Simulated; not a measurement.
# Magnetic state of Rb2CoF4 from several starts, part 2 of 2

A self-consistent run ends on one state, which hangs on the start. Several orders of Rb2CoF4 are therefore started and their energies compared.

Plane-wave spin-polarised DFT; first run at PBEsol with U = 3.5 eV on Co d; each input names its own settings.

So far, largest site moment (μB): step 2 (order 1, typed as ferro +) 2.61; step 3 (order 2, typed as antiferro q=(0,0,1/2) +−) 2.59.

## 4. Run 3 (antiferro q=(0,1/2,0) +−)

Level of this step: PBEsol with U = 3.5 eV on Co d; plane-wave spin-polarised DFT, collinear, default PAW files, self-consistent single point.

The density is converged from the given moments; the state reached depends on that start.

The shells start from the occupation matrices of the lowest run so far, in the hope that the orders share one orbital state.

This order needs a doubled cell of 14 atoms.

This run holds the same structure in another cell (b 7.549 → 15.098 Å, c 15.098 → 7.549 Å).

input.yaml

```yaml
crystal:
  lattice:
    - [-2.101867, 2.101867, 6.938967]
    - [4.203734, -4.203734, 13.877934]
    - [2.101867, 2.101867, -6.938967]
  atoms:
    - { symbol: Rb, position: [0.645246, 0.322623, 0.0] }
    - { symbol: Rb, position: [0.645246, 0.822623, 0.0] }
    - { symbol: Rb, position: [0.354754, 0.177377, 0.0] }
    - { symbol: Rb, position: [0.354754, 0.677377, 0.0] }
    - { symbol: Co, position: [0.0, 0.0, 0.0], spin: 3.0 }
    - { symbol: Co, position: [0.0, 0.5, 0.0], spin: -3.0 }
    - { symbol: F, position: [0.0, 0.25, 0.5] }
    - { symbol: F, position: [0.0, 0.75, 0.5] }
    - { symbol: F, position: [0.5, 0.0, 0.5] }
    - { symbol: F, position: [0.5, 0.5, 0.5] }
    - { symbol: F, position: [0.85329, 0.426645, 0.0] }
    - { symbol: F, position: [0.85329, 0.926645, 0.0] }
    - { symbol: F, position: [0.14671, 0.073355, 0.0] }
    - { symbol: F, position: [0.14671, 0.573355, 0.0] }
magnetization:
  spin_polarized: true
kpoints:
  mp_grid: { grid: [10, 5, 10] }
hamiltonian:
  xc: pbesol
  hubbard:
    occupation_matrices:
      a2_more:
        matrix:
          - [0.9957, 0.0, 0.0, 0.0, 0.0]
          - [0.0, 0.998, 0.0, 0.0, 0.0]
          - [0.0, 0.0, 0.998, 0.0, 0.0]
          - [0.0, 0.0, 0.0, 0.9952, 0.0]
          - [0.0, 0.0, 0.0, 0.0, 0.998]
      a2_less:
        matrix:
          - [0.1655, 0.0541, -0.0541, 0.0, 0.1732]
          - [0.0541, 0.583, 0.3889, 0.1046, 0.2413]
          - [-0.0541, 0.3889, 0.583, 0.1046, -0.2413]
          - [0.0, 0.1046, 0.1046, 0.1245, 0.0]
          - [0.1732, 0.2413, -0.2413, 0.0, 0.8005]
    sites:
      - { site: 4, l: d, u_eff: 3.5, starting_ns: [{ spin: up, occupation_matrix: a2_more }, { spin: down, occupation_matrix: a2_less }] }
      - { site: 5, l: d, u_eff: 3.5, starting_ns: [{ spin: up, occupation_matrix: a2_less }, { spin: down, occupation_matrix: a2_more }] }
    projectors: ortho-atomic
scf:
  occupations: { method: fermi_dirac, width: 0.1 }
  lower_state_search: "off"
checkpoint:
  write: ground.run
  compress: false
  write_wavefunctions: false
  write_every: 100000
```

Run with:

```
> dft run input.yaml --threads 4 --pin off --max-ram 15360MiB --backend cpu --events-out ev --progress --plain --runs-dir out
```

Numbers of over 12 decimals in the logs are rounded to 6 here.

The program printed:

```text
[...]
Crystal: 14 atoms, lattice volume = 245.242 Å³
Basis set: ecut = 420 eV, 4741 PW (Γ), FFT grids on a1+a3, a2+2a3, a3
Bands: 80, of which v1, the nominal top of the filled ones, is band 63 counted from 1 (62 counted from 0)
Symmetry: 2 space group operations
k-points: 252 of 500
[...]
Starting moments: Σ|m| = 6 μB on 2 of 14 sites
[...]
Free energy (F): -29466.204635 eV
[...]
Internal energy: -29466.204635 eV  (E = F + TS)
E sigma→0 (E₀):  -29466.204635 eV
Entropy (-TS):   -0.000000 eV (-0.000 meV/atom)
Fermi energy:    5.892504 eV
[...]
--- Specified on-site occupations, and those of the state reported ---
  electrons in the specified blocks: 14.4828 specified, 14.4782 found
[...]
Occupation matrices written to <dir>
[key lines of the parts left out:]
SCF converged after 24 iterations
Magnetization: 0.0000 μB (63.0000 up, 63.0000 down)
```

Elapsed: 3.5 min, on 4 threads of Arm Neoverse V1, shared host; peak memory 6 GiB.

Site moment by atom:

```
atom  site moment (μB)
 Rb1              0.00
 Rb2              0.00
 Rb3              0.00
 Rb4              0.00
 Co5              2.60
 Co6             -2.60
  F7              0.00
  F8              0.00
  F9              0.05
 F10             -0.05
 F11             -0.03
 F12              0.03
 F13              0.03
 F14             -0.03
```

The run ends antiferromagnetic, with moments up to 2.60 μB, 2.74 meV an atom below the first run in free energy.

## 5. Run 4 (ferro +)

The density is converged from the given moments; the state reached depends on that start.

An open shell under U can end in several orbital states, so this order is run again from the occupation matrices of the lowest run so far.

input.yaml

```yaml
crystal:
  lattice:
    - [-2.101867, 2.101867, 6.938967]
    - [2.101867, -2.101867, 6.938967]
    - [2.101867, 2.101867, -6.938967]
  atoms:
    - { symbol: Rb, position: [0.645246, 0.645246, 0.0] }
    - { symbol: Rb, position: [0.354754, 0.354754, 0.0] }
    - { symbol: Co, position: [0.0, 0.0, 0.0], spin: 3.0 }
    - { symbol: F, position: [0.0, 0.5, 0.5] }
    - { symbol: F, position: [0.5, 0.0, 0.5] }
    - { symbol: F, position: [0.85329, 0.85329, 0.0] }
    - { symbol: F, position: [0.14671, 0.14671, 0.0] }
magnetization:
  spin_polarized: true
kpoints:
  mp_grid: { grid: [10, 10, 10] }
hamiltonian:
  xc: pbesol
  hubbard:
    occupation_matrices:
      a2_more:
        matrix:
          - [0.9957, 0.0, 0.0, 0.0, 0.0]
          - [0.0, 0.998, 0.0, 0.0, 0.0]
          - [0.0, 0.0, 0.998, 0.0, 0.0]
          - [0.0, 0.0, 0.0, 0.9952, 0.0]
          - [0.0, 0.0, 0.0, 0.0, 0.998]
      a2_less:
        matrix:
          - [0.1655, 0.0541, -0.0541, 0.0, 0.1732]
          - [0.0541, 0.583, 0.3889, 0.1046, 0.2413]
          - [-0.0541, 0.3889, 0.583, 0.1046, -0.2413]
          - [0.0, 0.1046, 0.1046, 0.1245, 0.0]
          - [0.1732, 0.2413, -0.2413, 0.0, 0.8005]
    sites:
      - { site: 2, l: d, u_eff: 3.5, starting_ns: [{ spin: up, occupation_matrix: a2_more }, { spin: down, occupation_matrix: a2_less }] }
    projectors: ortho-atomic
scf:
  occupations: { method: fermi_dirac, width: 0.1 }
  lower_state_search: "off"
checkpoint:
  write: ground.run
  compress: false
  write_wavefunctions: false
  write_every: 100000
```

The program printed:

```text
[...]
Crystal: 7 atoms, lattice volume = 122.621 Å³
Basis set: ecut = 420 eV, 2347 PW (Γ), FFT grids on a1+a3, a2+a3, a3
Bands: 40, of which v1, the nominal top of the filled ones, is band 32 counted from 1 (31 counted from 0)
Symmetry: 4 space group operations
k-points: 282 of 1000
[...]
Starting moments: Σ|m| = 3 μB on 1 of 7 sites
[...]
Free energy (F): -14733.083130 eV
[...]
Internal energy: -14733.083130 eV  (E = F + TS)
E sigma→0 (E₀):  -14733.083130 eV
Entropy (-TS):   -0.000000 eV (-0.000 meV/atom)
Fermi energy:    5.884509 eV
[...]
--- Specified on-site occupations, and those of the state reported ---
  electrons in the specified blocks: 7.2414 specified, 7.2329 found
[...]
Occupation matrices written to <dir>
[key lines of the parts left out:]
SCF converged after 21 iterations
Magnetization: 3.0000 μB (33.0000 up, 30.0000 down)
```

Run time: 92 s. Hardware: 4 threads; peak memory 2.1 GiB.

The run ends ferromagnetic, with moments up to 2.61 μB.

It ends on the same state as the earlier run of this order.

## 6. Ranking

Lowest of the starts tried; no proof of the ground state. Ranking, by row:

```
             typed order        final state  order kept  energy over the lowest (meV an atom)  energy (meV a magnetic atom)  largest moment (μB)  net moment (μB a cell)  atoms
antiferro q=(0,0,1/2) +-  antiferromagnetic         yes                                     0                             0                2.585                       0     14
antiferro q=(0,1/2,0) +-  antiferromagnetic         yes                                 2.576                         18.03                2.596                       0     14
                 ferro +      ferromagnetic         yes                                 5.317                         37.22                2.607                       3      7
```

## 7. What came out

```
lowest state found                : antiferromagnetic (typed antiferro q=(0,0,1/2) +−)
largest site moment in that state : 2.59 μB
net moment a cell in that state   : 0 μB
next state                        : antiferromagnetic, 18.0 meV a magnetic atom higher
```

Of the runs that finished, the antiferromagnetic state from the start «antiferro q=(0,0,1/2) +−» lies lowest, with moments up to 2.59 μB, 18 meV a magnetic atom below the next, another antiferromagnetic state. The moments on Co change by no more than 1 % between the orders, so they keep their size.

To bear in mind: Only 3 distinct end states were reached, which is no proof of the ground state: further patterns and wavevectors are not in the ranking. The cell is a computed entry of a database, at its computed volume; whether it is the phase that this substance takes at low temperature was not checked, so the results belong to this structure alone. The program's own search for lower states was off in the run that this rests on.

[Logs and program files are shortened in this print: banners, set-up blocks, solver, clock and traceback lines can be left out without a mark of their own.]

[Logs are printed without paths, hosts, clocks, repeated set-up lines and the standing remarks that a program may print on its own settings, such as how far it seeks lower states.]

[Hosts, paths, dates, database ids (printed as entryN), source tags and the programs' standing remarks are cut or masked in the printed files.]

[Where a cell is said to come from a database of computed structures, the database is the Materials Project.]
